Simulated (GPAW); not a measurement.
An input for GPAW 26.7.0 (BaTe (Fm-3m)):

```python
import json
import numpy as np
from gpaw.mpi import world
from gpaw.response.g0w0 import G0W0

gw = G0W0('full.gpw',
    filename='gw',
    kpts=[0, 5],
    bands=(6, 10),
    ecut=80,
    nbands=138,
    integrate_gamma='WS',
    ppa=True)
gw.calculate()
res = {mode: {k: v for k, v in r.items() if k != 'sigma_eskwn'}
       for mode, r in gw.all_results.items()}

if world.rank == 0:
    with open('result.json', 'w') as f:
        json.dump(res, f, default=lambda x: x.tolist())
```

The database entry behind the starting cell differs from later determinations by our own check (about 0.2 % short), so it need not match the best structure at ambient conditions.

```sh
mpirun -n 4 gpaw python run.py
```

The stored states that it reads are on a 4×4×4 mesh. It takes space group Fm-3m (No. 225, cubic). Conventional cell: a = 6.986 Å, b = 6.986 Å, c = 6.986 Å, α = 90.00°, β = 90.00°, γ = 90.00°. Nearest to Ba lie 6 Te at 3.49 Å. Nearest to Te lie 6 Ba at 3.49 Å. Farther neighbours and most contacts between anions are not listed.

**Question.** Estimate wall time and host memory on 4 MPI ranks of Arm Neoverse V2, shared host.

It took 37 s; on shared hardware allow 19 s to 75 s. Peak host memory was 1.3 GiB.

The screening grows as filled bands × empty bands × pairs of k points, times the square of the screening basis for the matrix.

[Paths, hosts, dates, memory and timing lines, banners, echoed tables and standing remarks are left out of the program output.]

[Logs are printed without paths, hosts, clocks, repeated set-up lines and the standing remarks that a program may print on its own settings, such as how far it seeks lower states.]

[Runs of the session that timed out or met a known fault of the program may be left out.]

[Hosts, paths, dates, database ids (printed as entryN), source tags and the programs' standing remarks are cut or masked in the printed files.]
